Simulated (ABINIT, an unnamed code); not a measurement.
# A GW chain in ABINIT: KH2N (P2_1/m), part 3 of 3

Aim: the G0W0 gap of KH2N (P2_1/m) on LDA, step by step.

ABINIT 10.8.3; LDA and many-body steps on it, plane waves. Known limits of the many-body steps: not at the basis limit; coarse k mesh.

So far. Step 3 (Bands along the symmetry lines): The gap is 1.719 eV, as in the run before at this level. Step 4 (Empty states on the mesh, 4×4×2 mesh, 293 bands): On this mesh the gap is 1.719 eV.

**5. Screening, 4×4×2 mesh, 267 bands, screening to 217.7 eV**

The RPA dielectric matrix is built and inverted for each q.

This step: RPA screening on LDA, plane waves, norm-conserving pseudopotentials.

The input, run.abi:

```
acell 3*1.0 Angstrom
rprim 
  4.586000000000 -0.000000000000 -0.000000000000
  -0.000000000000 3.904000000000 0.000000000000
  -0.628873337400 0.000000000000 6.191142651000
ntypat 3
znucl 19 1 7
natom 8
typat 1 1 2 2 2 2 3 3
xred 
  0.228000000000 0.250000000000 0.295000000000
  0.772000000000 0.750000000000 0.705000000000
  0.290000000000 0.040000000000 0.880000000000
  0.710000000000 0.540000000000 0.120000000000
  0.710000000000 0.960000000000 0.120000000000
  0.290000000000 0.460000000000 0.880000000000
  0.289000000000 0.250000000000 0.778000000000
  0.711000000000 0.750000000000 0.222000000000
pp_dirpath "pseudos"
pseudos "K.upf, H.upf, N.upf"
ecut 36
ngkpt 4 4 2
nshiftk 1
shiftk 0 0 0
kptopt 1
chksymbreak 0
istwfk *1
occopt 1
irdwfk 1
optdriver 3
nband 267
ecuteps 8
inclvkb 2
awtr 1
symchi 1
indata_prefix "in"
outdata_prefix "out"
tmpdata_prefix "tmp"
```

Launch:

```sh
$ OMP_NUM_THREADS=1 mpirun -n 4 abinit run.abi > log
```

Numbers of over 12 decimals in the logs are rounded to 6 here.

What it wrote:

```text
.Version 10.8.3 of ABINIT. v10.8.2 released Aug 2026.

 Symmetries : space group P2_1/m (# 11); Bravais mP (primitive monocl.)
[... echo of the input left out ...]
== DATASET  1 ==================================================================
-   mpi_nproc: 4, omp_nthreads: 1 (-1 if OMP is not activated)

--- !DatasetInfo
iteration_state: {dtset: 1, }
dimensions: {natom: 8, nkpt: 18, mband: 267, nsppol: 1, nspinor: 1, nspden: 1, mpw: 7764, }
cutoff_energies: {ecut:  36.0, pawecutdg:  -1.0, }
electrons: {nelect:   3.20000000E+01, charge:   0.00000000E+00, occopt:   1.00000000E+00, tsmear:   1.00000000E-02, }

 SCREENING: Calculation of the susceptibility and dielectric matrices

 Based on a program developped by R.W. Godby, V. Olevano, G. Onida, and L. Reining.
 Incorporated in ABINIT by V. Olevano, G.-M. Rignanese, and M. Torrent.
.Using double precision arithmetic ; gwpc =  8

[... cell and pseudopotentials left out ...]
--------------------------------------------------------------------------------

 ==== K-mesh for the wavefunctions ====
 Number of points in the irreducible wedge :    18
[... list of points left out ...]
 Together with  4 symmetry operations and time-reversal symmetry
 yields    32 points in the full Brillouin Zone.

 ==== Q-mesh for the screening function ====
 Number of points in the irreducible wedge :    18
[... list of points left out ...]
 Together with  4 symmetry operations and time-reversal symmetry
 yields    32 points in the full Brillouin Zone.

 setmesh: FFT mesh size selected  =    36x   30x   48
          total number of points  =        51840

 vcoul_init : cutoff-mode = AUXILIARY_FUNCTION
 q-points for optical limit:   1
     1)      0.000010    0.000020    0.000030

- screening: taking advantage of time-reversal symmetry
- Maximum band index for partially occupied states nbvw = 16
- Remaining bands to be divided among processors   nbcw = 251
- Number of bands treated by each node ~62

 Number of electrons calculated from density =   32.0000; Expected =   32.0000
 average of density, n =  0.042780
 r_s =    1.7737
 omega_plasma =   19.9515 [eV]

 calculating chi0 at frequencies [eV] :
  1    0.000000E+00    0.000000E+00
  2    0.000000E+00    1.995147E+01

--------------------------------------------------------------------------------
  q-point number  1        q = ( 0.000000, 0.000000, 0.000000) [r.l.u.]
--------------------------------------------------------------------------------
[... chi0 elements left out ...]
 For q-point:  0.000010 0.000020 0.000030
  dielectric constant =   2.6103
  dielectric constant without local fields =   3.0069

  Average fulfillment of the sum rule on Im[epsilon] for q-point    1 :     78.02  [%]
[... wings left out ...]
  q-point number  2        q = ( 0.250000, 0.000000, 0.000000) [r.l.u.]
--------------------------------------------------------------------------------
[... chi0 elements left out ...]
  Average fulfillment of the sum rule on Im[epsilon] for q-point    2 :     83.21  [%]

 [... 16 further q-points ...]
```

Numbers from this step:

| Item | Value |
| --- | --- |
| ε∞ with local fields, on this mesh, along the program's q direction | 2.610 |
| the same without local fields | 3.007 |
| plasma frequency | 19.95 eV |
| plane waves in the screening matrix | 805 |

Local fields lower ε∞ by 13 %. On a Γ-centred mesh this coarse the value itself is usually too large, while a short band sum pulls it down.

**6. Self-energy, 4×4×2 mesh, 267 bands, screening to 217.7 eV**

The self-energy is evaluated for the states that the input lists, and the levels follow from it, in one-shot runs by the linearised quasiparticle equation.

This step: G0W0 on LDA, plane waves, norm-conserving pseudopotentials.

run.abi, as its differences from that of step 5:

```diff
@@ -29,8 +29,15 @@
 irdwfk 1
-optdriver 3
+optdriver 4
 nband 267
+gwcalctyp 0
+ecutsigx 36
+symsigma 1
+nkptgw 1
+kptgw 
+  0.0000000000 0.0000000000 0.0000000000
+bdgw 
+  15 18
 ecuteps 8
-inclvkb 2
-awtr 1
-symchi 1
+irdscr 1
+ppmodel 1
 indata_prefix "in"
```

What it wrote:

```text
.Version 10.8.3 of ABINIT. v10.8.2 released Aug 2026.

 Symmetries : space group P2_1/m (# 11); Bravais mP (primitive monocl.)
[... echo of the input left out ...]
== DATASET  1 ==================================================================
-   mpi_nproc: 4, omp_nthreads: 1 (-1 if OMP is not activated)

--- !DatasetInfo
iteration_state: {dtset: 1, }
dimensions: {natom: 8, nkpt: 18, mband: 267, nsppol: 1, nspinor: 1, nspden: 1, mpw: 7764, }
cutoff_energies: {ecut:  36.0, pawecutdg:  -1.0, }
electrons: {nelect:   3.20000000E+01, charge:   0.00000000E+00, occopt:   1.00000000E+00, tsmear:   1.00000000E-02, }

 SIGMA: Calculation of the GW corrections

 Based on a program developped by R.W. Godby, V. Olevano, G. Onida, and L. Reining.
 Incorporated in ABINIT by V. Olevano, G.-M. Rignanese, and M. Torrent.
.Using double precision arithmetic ; gwpc =  8

[... cell and pseudopotentials left out ...]
--------------------------------------------------------------------------------

 ==== K-mesh for the wavefunctions ====
 Number of points in the irreducible wedge :    18
[... list of points left out ...]
 Together with  4 symmetry operations and time-reversal symmetry
 yields    32 points in the full Brillouin Zone.

 ==== Q-mesh for screening function ====
 Number of points in the irreducible wedge :    18
[... list of points left out ...]
 Together with  4 symmetry operations and time-reversal symmetry
 yields    32 points in the full Brillouin Zone.

 vcoul_init : cutoff-mode = AUXILIARY_FUNCTION
 q-points for optical limit:   1
     1)      0.000010    0.000020    0.000030
 setmesh: FFT mesh size selected  =    48x   40x   64
          total number of points  =       122880

 Number of electrons calculated from density =   32.0000; Expected =   32.0000
 average of density, n =  0.042780
 r_s =    1.7737
 omega_plasma =   19.9515 [eV]

 === KS Band Gaps ===
  >>>> For spin  1
   Minimum direct gap =   1.7196 [eV], located at k-point      :   0.0000  0.0000  0.0000
   Fundamental gap    =   1.7196 [eV], Top of valence bands at :   0.0000  0.0000  0.0000
                                       Bottom of conduction at :   0.0000  0.0000  0.0000
 SIGMA fundamental parameters:
 PLASMON POLE MODEL  1
 number of plane-waves for SigmaX                 7699
 number of plane-waves for SigmaC and W            805
 number of plane-waves for wavefunctions          7699
 number of bands                                   267
 number of independent spin polarizations            1
 number of spinorial components                      1
 number of k-points in IBZ                          18
 number of q-points in IBZ                          18
 number of symmetry operations                       4
 number of k-points in BZ                           32
 number of q-points in BZ                           32
 number of frequencies for dSigma/dE                 9
 frequency step for dSigma/dE [eV]                0.25
 number of omega for Sigma on real axis              0
 max omega for Sigma on real axis  [eV]           0.00
 zcut for avoiding poles [eV]                     0.10

 EPSILON^-1 parameters (SCR file):
 dimension of the eps^-1 matrix on file            805
 dimension of the eps^-1 matrix used               805
 number of plane-waves for wavefunctions          7699
 number of bands                                   267
 number of q-points in IBZ                          18
 number of frequencies                               2
 number of real frequencies                          1
 number of imag frequencies                          1

 matrix elements of self-energy operator (all in [eV])

 Perturbative Calculation

--- !SelfEnergy_ee
iteration_state: {dtset: 1, }
kpoint     : [   0.000,    0.000,    0.000, ]
spin       : 1
KS_gap     :    1.720
QP_gap     :    3.935
Delta_QP_KS:    2.216
data: !SigmaeeData |
     Band     E0 <VxcDFT>   SigX SigC(E0)      Z dSigC/dE  Sig(E)    E-E0       E
       15   1.014 -14.797 -19.091   2.730   0.767  -0.303 -15.998  -1.201  -0.186
       16   1.453 -15.443 -19.524   2.676   0.769  -0.301 -16.523  -1.080   0.373
       17   3.172  -8.924  -4.621  -2.961   0.846  -0.182  -7.789   1.135   4.308
       18   5.166  -8.627  -3.773  -3.174   0.851  -0.176  -7.198   1.428   6.594

== END DATASET(S) ==============================================================
================================================================================

 -outvars: echo values of variables after computation  --------
           etotal      0.0000000000E+00
            nband         267
             nkpt          18
          spgroup          11
 [... the other variables as echoed above ...]

 Calculation completed.
```

Numbers from this step:

| Quantity | Value |
| --- | --- |
| G0W0 gap on the points computed | 3.935 eV |
| starting gap on the mesh | 1.719 eV |
| k of the valence top | 0, 0, 0 |
| k of the conduction bottom | 0, 0, 0 |
| Z at the valence top | 0.769 |
| Z at the conduction bottom | 0.846 |
| least direct G0W0 gap on the computed points | 3.935 eV |

The gap on the mesh goes from 1.72 eV to 3.93 eV, a correction of +2.22 eV.

Limits: finite bands, cutoff and mesh; coarse k mesh. v1 is the top filled band, c1 the lowest empty one. The levels before and after the correction (eV, zero at the valence-band top of each column):

|  | conduction bottom | valence top |
| --- | --- | --- |
| Kohn-Sham | 1.72 | 0.00 |
| G0W0 | 3.94 | 0.00 |

|  | level | energy (eV) |
| --- | --- | --- |
| Kohn-Sham | Γ v2 | -0.438 |
| Kohn-Sham | Γ v1 | 0.000 |
| Kohn-Sham | Γ c1 | 1.719 |
| Kohn-Sham | Γ c2 | 3.713 |
| G0W0 | Γ v2 | -0.559 |
| G0W0 | Γ v1 | 0.000 |
| G0W0 | Γ c1 | 3.935 |
| G0W0 | Γ c2 | 6.221 |

**8. What came out**

```yaml
lda_gap: 1.72 eV, direct
g0w0_gap_on_the_mesh: 3.93 eV
gw_settings: 4×4×2 mesh, 267 bands, screening to 217.7 eV, Godby-Needs plasmon pole
known_limits: not at the basis limit; coarse k mesh
```

G0W0 moves the gap on the mesh from 1.72 eV to 3.93 eV (+2.22 eV), with Z of 0.77 and 0.85 at the edges. Local fields lower the RPA ε∞ on this mesh from 3.01 to 2.61; a Γ-centred mesh this coarse tends to raise both, most where the direct gap is narrow, while a short band sum lowers them. Only 1 of the mesh's irreducible points was corrected, so a valley elsewhere could overtake. The dearest step here is «screening». Bands and cutoff are finite, so the gap is not at the basis limit. The miss can reach some tenths of an eV and take either sign; the mesh is an error of its own. In the G0W0 run levels were corrected at 1 k point alone, so a gap called «on the mesh» is the least over those, and an edge elsewhere would be missed. The 4×4×2 mesh is coarse for this cell, which bears on the long-range parts of exchange and screening.

[Paths, hosts, dates, memory and timing lines, banners, echoed tables and standing remarks are left out of the program output.]

[Logs are printed without paths, hosts, clocks, repeated set-up lines and the standing remarks that a program may print on its own settings, such as how far it seeks lower states.]

[Runs of the session that timed out or met a known fault of the program may be left out.]

[Hosts, paths, dates, database ids (printed as entryN), source tags and the programs' standing remarks are cut or masked in the printed files.]

[G0W0 gaps are taken among the corrected bands and points alone; a level outside them can change the order at an edge.]

[Where the unnamed code stands beside ABINIT at settings called matched, ABINIT's density can come from a denser mesh and the files from another edition; pairs whose starting gaps differed by over 0.03 eV were left out, so agreement reads better than it is.]
